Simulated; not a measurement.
# Charge state +1 of H_i (antibonding, by Br) in Li6MgBr8 (Fm-3m), part 2 of 3

Aim: the structure, spin and electronic states of H_i (antibonding, by Br) in Li6MgBr8 (Fm-3m) with charge +1. The model is a cell of 60 host atoms with 1 H put in.

Plane-wave PAW DFT, PBEsol; relaxation and single points of a defect supercell at fixed charge in a uniform background.

So far. Step 2 (Relaxing the atoms, PBEsol): Among the atoms that came to bonding distance: Br39–H61 1.76 Å (from 3.01).

### Step 3. Levels and charges at this geometry

Level of this step: plane-wave PAW DFT, PBEsol; single point of a charged defect supercell on the structure relaxed with PBEsol.

The relaxed structure is kept and the sampling changed to a 2×2×2 shifted mesh. This run also reports how far each state near the gap is spread.

The sampling is now a 2×2×2 shifted mesh.

qp1.point/input.yaml

```yaml
crystal:
  checkpoint: "../qp1.relax.run"
  host: checkpoint
total_charge: 1
basis:
  ecutwfc: 420
  xc_grid: 2
hamiltonian:
  xc: pbesol
kpoints:
  mp_grid: { grid: [2, 2, 2], shift: [0.5, 0.5, 0.5] }
scf:
  occupations: { method: fermi_dirac, width: 0.01 }
  max_iter: 80
output:
  forces: true
  eigenvalues: true
  charged_corrections:
    epsilon: 3.52
    static_epsilon: 11.03
    defect_position: [0.5, 0.5, 0.608986]
  eigenstates: { localisation: true }
  populations: true
  band_densities: [{ bands: [v1, v1] }, { bands: [c1, c1] }]
  write_density: true
  write_potential: true
  volumetric_format: npy
  elf: true
checkpoint:
  read: "../qp1.relax.run"
  write: "../qp1.point.run"
  compress: false
  write_wavefunctions: false
  write_every: 100000
```

Started as:

```console
$ dft run input.yaml --threads 4 --pin off --max-ram 7536MiB --backend cpu --events-out ev --progress --plain --runs-dir out
```

Numbers of over 12 decimals in the logs are rounded to 6 here.

The program printed:

```text
[...]
crystal.checkpoint: the structure is that of <dir>, a `relax` run, at its step 13: its result, under pbesol at a charge of 1 e; 61 atoms read, 0 with a starting moment; crystal.structure_sha256 for this input is
[...]
Crystal: 61 atoms, lattice volume = 1276.281 Å³
Basis set: ecut = 420 eV, 24885 PW (Γ), exchange–correlation on 150×150×150 points (8 copies of the dense FFT grid, shifted against one another)
Bands: 229, of which v1, the nominal top of the filled ones, is band 168 counted from 1 (167 counted from 0)
Symmetry: 1 space group operations
[...]
k-points: 4 of 8 (time reversal used)
[...]
Stability of the state it starts from, as read at its close in the unpolarized treatment: not read negative (Ritz values of 1 − χ₀K, real part plus size of imaginary part, from 1.0 to 1.6, by its mixing steps under no symmetry)
[...]
iter 1 solved again at ethr=7.02e-7 eV; its pass at ethr=3.10e-3 eV (dr2=2.36e-3 eV) is discarded
[...]
SCF iter   5: F=-100198.974576 eV  HF=-100198.974576 eV  |F-HF|=4.24e-8  |Δ(HF+E_count)|=   3.32e-7  Δρ=1.88e-6  dr2=4.10e-8  ethr=2.98e-11  ⟨swp⟩=31.0  Hψ=9261  notcnv=0
SCF 1 converged in 5 iterations: F = -100198.974576 eV  dr2 = 4.10e-8
[...]
SCF converged after 5 iterations
Free energy (F): -100198.974576 eV
[...]
Internal energy: -100198.974576 eV  (E = F + TS)
E sigma→0 (E₀):  -100198.974576 eV
Fermi energy:    4.566775 eV
[...]
--- Forces (eV/Å), atoms counted from 1 ---
  atom   1  Li     0.00115873     0.00087992    -0.00000186
  atom   2  Li     0.00059981     0.00157546     0.00244106
  [... 4 atoms left out ...]
  atom   7  Li     0.00059814    -0.00082893    -0.00017268
  [... 4 atoms left out ...]
  atom  12  Li    -0.00057775     0.00062698     0.00076836
  [... 3 atoms left out ...]
  atom  16  Li    -0.00325287     0.00064244     0.00145345
  [... 22 atoms left out ...]
  atom  39  Br    -0.01452259    -0.00825118    -0.00667074
  [... 4 atoms left out ...]
  atom  44  Br     0.00013022     0.00390852     0.00020190
  [... 1 atom left out ...]
  atom  46  Br     0.00045440    -0.00030590    -0.00305615
  [... 5 atoms left out ...]
  atom  52  Br     0.01549514     0.00706748     0.00937652
  [... 7 atoms left out ...]
  atom  60  Br     0.00461274    -0.00488501     0.00112485
  atom  61  H     -0.00086984     0.00176931    -0.00237008
  max |Σ_I F_I| component: 8.93e-5 eV/Å
--- Charged-cell corrections in eV (Makov–Payne, q = +1.000 e, ε = 3.520 of the electrons, 11.030 with the ions) ---
[...]
E_corr1          = +0.535018  (monopole, q²α_M/2εL)
  F Makov-Payne    = n/a  (the rows are of the electrons' constant alone; dft place-levels tells what screens the charge)
[...]
--- Band table (eV) ---
[...]
[... further k-points left out ...]
--- Löwdin populations: 61 sites ---
  site symbol       q [e]
     0     Li      2.3920
     1     Li      2.3966
  [... 4 atoms left out ...]
     6     Li      2.3896
  [... 4 atoms left out ...]
    11     Li      2.3965
  [... 3 atoms left out ...]
    15     Li      2.3961
  [... 22 atoms left out ...]
    38     Br      7.3113
  [... 4 atoms left out ...]
    43     Br      7.5587
  [... 1 atom left out ...]
    45     Br      7.5587
  [... 5 atoms left out ...]
    51     Br      7.2575
  [... 7 atoms left out ...]
    59     Br      7.5514
    60      H      0.8671
  spilling = 0.007201 (of n_electrons = 336.000000)
--- Band densities, each state counted as filled ---
  window                                       electrons  max residual (eV)  cut levels
  bands: [v1, v1]                               2.000000             2.3e-9           0
  bands: [c1, c1]                               2.000000             4.2e-4           0
```

Elapsed: 99 s, on 4 threads of Arm Neoverse V1, shared host; peak memory 5.1 GiB; 6.3 min of CPU time.

In the SCF lines HF is the Harris–Foulkes energy and dr2 the Hartree energy of the density residual, in eV; the loop may stop once dr2 is under the threshold and the program's other checks hold. Hψ counts applications of the Hamiltonian.

Under PBEsol at a 2×2×2 shifted mesh the largest force component on this structure is 0.02 eV/Å.

From eigenstates.tsv, first k-point; energies on the run's zero. The participation number counts the atoms that a state is spread over, of 61; bands count from 0.

| spin | band | energy (eV) | occupation | participation | largest share on | share |
| --- | --- | --- | --- | --- | --- | --- |
| both | 162 | 2.147 | 2.00 | 32.1 | Br36 | 0.05 |
| both | 163 | 2.271 | 2.00 | 28.7 | Br53 | 0.07 |
| both | 164 | 2.296 | 2.00 | 29.5 | Br36 | 0.06 |
| both | 165 | 2.298 | 2.00 | 29.9 | Br30 | 0.06 |
| both | 166 | 2.353 | 2.00 | 35.8 | Br29 | 0.04 |
| both | 167 | 2.378 | 2.00 | 28.8 | Br43 | 0.05 |
| both | 168 | 6.892 | 0.00 | 7.9 | H61 | 0.24 |
| both | 169 | 7.725 | 0.00 | 32.4 | Mg28 | 0.07 |
| both | 170 | 8.163 | 0.00 | 59.0 | Li7 | 0.02 |
| both | 171 | 8.227 | 0.00 | 45.4 | Mg28 | 0.06 |
| both | 172 | 8.396 | 0.00 | 17.0 | Mg27 | 0.15 |

Under PBEsol at the first k-point of a 2×2×2 shifted mesh, the highest filled state is spread over 29 of 61 atoms, and the lowest empty one, 4.51 eV above it, is spread over 8 of 61 atoms.

Valence electrons by atom (Löwdin), nearest atoms first, with the excess over far atoms of the same element, which can also hold differences between inequivalent host sites (the log counts sites from 0):

| atom | distance from the centre (Å) | electrons | excess |
| --- | --- | --- | --- |
| H61 | 1.20 | 0.867 | - |
| Br52 | 1.32 | 7.258 | -0.291 |
| Br39 | 2.75 | 7.311 | -0.237 |
| Br60 | 2.98 | 7.551 | 0.003 |
| Br46 | 3.03 | 7.559 | 0.010 |
| Br44 | 3.03 | 7.559 | 0.010 |
| Li12 | 3.19 | 2.397 | 0.005 |
| Li2 | 3.20 | 2.397 | 0.005 |

Smooth density of the highest filled band in the bc plane at fractional x = 0.500, through the centre, with atoms of Li and Mg and Br and H within 0.45 Å of it.

Values in units of 1e-3 Å⁻³, 13 rows by 16 columns, each cell a mean:
```
0.0 0.1 1.3 4.8 4.1 3.1 0.7 0.1 0.1 0.4 2.1 3.2 5.2 2.3 0.2 0.0
1.0 0.3 0.2 0.9 1.1 0.4 0.1 0.4 0.3 0.1 0.4 1.4 1.8 0.5 0.1 0.7
5.2 2.8 0.4 0.1 0.1 0.1 1.3 3.3 1.5 0.4 0.1 0.1 0.1 0.1 1.4 4.2
3.7 3.1 0.5 0.1 0.1 0.2 1.6 2.1 2.6 1.8 0.2 0.0 0.1 0.2 2.2 5.0
3.2 0.9 0.1 0.5 0.6 0.2 0.3 1.3 2.4 0.7 0.1 0.9 1.1 0.3 0.5 2.8
0.3 0.1 0.7 3.6 3.0 1.2 0.3 0.1 0.1 0.1 1.4 6.1 7.0 3.1 0.5 0.3
0.1 0.1 0.7 2.4 2.0 3.5 0.6 0.0 0.0 0.2 2.6 6.3 4.6 5.4 1.1 0.1
0.7 0.2 0.1 0.6 2.1 1.4 0.2 0.2 0.3 0.1 0.9 4.7 5.9 2.2 0.3 0.5
4.0 1.6 0.3 0.1 0.1 0.1 1.1 3.8 4.3 2.0 0.3 0.4 0.6 0.2 0.9 4.1
2.5 4.7 0.9 0.1 0.1 0.5 3.5 7.2 4.4 6.2 1.0 0.1 0.1 0.2 1.8 4.8
4.0 2.6 0.4 0.1 0.2 0.2 1.6 5.2 5.7 3.0 0.4 0.1 0.1 0.1 0.5 2.0
0.3 0.2 0.3 1.5 2.4 1.0 0.2 0.8 1.0 0.3 0.5 1.7 1.2 0.3 0.0 0.2
0.0 0.1 1.6 4.5 3.6 4.7 1.0 0.1 0.1 0.4 2.9 5.0 2.9 1.5 0.1 0.0
```
Columns run along b (10.8 Å), rows up along c (10.8 Å). Atoms in or near the plane, at fractional coordinates: Li at (0.23, 0.77), Li at (0.75, 0.25), Li at (0.26, 0.24), Li at (0.76, 0.75), Mg at (0.99, 0.50), Mg at (0.50, 0.02), Br at (0.27, 0.51), Br at (0.74, 0.99), Br at (0.01, 0.26), Br at (0.49, 0.73), Br at (0.00, 0.75), Br at (0.50, 0.25), Br at (0.26, 0.00), Br at (0.75, 0.50) and more.

Smooth density of the lowest empty band in the bc plane at fractional x = 0.500, through the centre, with atoms of Li and Mg and Br and H within 0.45 Å of it.

Ten steps, logarithmic in the rise over the least value, from '_' (0.00 Å⁻³) to '@' (0.47 Å⁻³), each cell a mean:
```
__________________..____::----------..__--==..__......______
______________________..::====++++==--....--::..____________
________________________::--++++**++==::..__________________
__________________________::==++**++++==::..________________
______________________..::::::++****++==--::______________..
______________________::++++::==++++==----::__..____________
______________________..==**++::....::::::..__..____________
__________________::==++==--++++==..________________________
____________....__--##@@@@**::::::__________________________
..::::::..__--====::##@@@@##==..____________________________
..--====--..--++**++--**##++--..__________________________..
::--++++++==--::--++==..----::..________________________..::
::--++++++**++==..====..__....____________________________..
::--==++++++++==......______________________________________
__..----======--::__________________________________________
::..__..::------::..______________________________________..
----::__..::::::..________________________________________::
__::::..________________________________________________....
::__..____________________________________________....::::--
::____________________________________________........::::::
..____________________________________________..............
____________________________________________..::::::........
____________________________....________......::--::....____
__________....____..____....::--....__..--::__----::..______
```
Columns run along b (10.8 Å), rows up along c (10.8 Å). Atoms in or near the plane, at fractional coordinates: Li at (0.23, 0.77), Li at (0.75, 0.25), Li at (0.26, 0.24), Li at (0.76, 0.75), Mg at (0.99, 0.50), Mg at (0.50, 0.02), Br at (0.27, 0.51), Br at (0.74, 0.99), Br at (0.01, 0.26), Br at (0.49, 0.73), Br at (0.00, 0.75), Br at (0.50, 0.25), Br at (0.26, 0.00), Br at (0.75, 0.50) and more.

ELF in the bc plane at fractional x = 0.500, through the centre, with atoms of Li and Mg and Br and H within 0.45 Å of it. It is the smooth field of the valence electrons, not physical close to the nuclei.

Ten even steps from '_' (0.03 × 1e-1) to '@' (9.91 × 1e-1), each cell a mean:
```
______--**%%##::::##%%##....----::__++%%%%::__--%%%%++..____
______..==##%%%%%%%%##++..________..==##%%%%##%%%%**::______
==--..__..==**####**--..__..::::..__..==**%%%%%%**--____::==
%%##**--______......__..==**####++::____::------..__..==##%%
**%%%%##::__####--__..==%%%%%%%%%%**--______::::____++%%%%##
__==%%%%--..@@@@++__::**%%##::::**%%**::__--@@@@--..**%%##..
__++%%##--__----..__::**%%++____++%%##--__::%%@@::..**%%##::
%%%%%%++::______....::**%%%%++**%%%%**..____________--##%%%%
%%##++::__..==++++==++%%%%%%######**::__::==++==--....--**##
::::..__::**%%%%%%####%%%%**====--..__::**%%%%%%##++::......
--..__..++%%%%++==**%%##==::________..**%%%%****%%%%++....--
----__..**%%##..__--%%##--__________==##%%==____##%%**..----
--::__..++####==--**%%##--__________--##%%**..::##%%**..::--
..______..++##%%%%%%##==____________..++%%%%%%%%%%##==..__..
****++::__..==**##**--____::==++==::__..==##%%##**--....==++
%%%%##**::____......__..==##%%%%%%##--..__::::::..__..==##%%
--++%%%%++..__::::__..++%%%%**++##%%##--____::::____==##%%**
__..##%%**__==@@@@--..**%%##..__::%%%%++__==@@@@--__++%%%%::
--++%%%%++__--%%%%::__++%%%%==::++%%##==__--%%%%::__++%%%%**
%%%%%%**::____....____::**%%%%%%%%%%++::____________::**%%%%
****==..__..==++++==....::++####**++..__..--==--::____..==**
....____::**%%%%%%##**--..__......__..--**##%%%%##==..____..
______::**%%%%++++%%%%**....----::__--##%%%%##%%%%##--______
______--##%%++____++%%##..::--::--__==%%%%::__--%%%%++..____
```
Columns run along b (10.8 Å), rows up along c (10.8 Å). Atoms in or near the plane, at fractional coordinates: Li at (0.23, 0.77), Li at (0.75, 0.25), Li at (0.26, 0.24), Li at (0.76, 0.75), Mg at (0.99, 0.50), Mg at (0.50, 0.02), Br at (0.27, 0.51), Br at (0.74, 0.99), Br at (0.01, 0.26), Br at (0.49, 0.73), Br at (0.00, 0.75), Br at (0.50, 0.25), Br at (0.26, 0.00), Br at (0.75, 0.50) and more.

(Part 2 of 3 ends here.)

[Logs are printed without paths, hosts, clocks, repeated set-up lines and the standing remarks that a program may print on its own settings, such as how far it seeks lower states.]

[Hosts, paths, dates, database ids (printed as entryN), source tags and the programs' standing remarks are cut or masked in the printed files.]

[A defect's name tells the site on which it was built; relaxed atoms can leave that site.]

[For some hosts the program warned that the k-mesh of the response run may be too coarse for force constants and the static dielectric constant; such warnings are not shown here.]
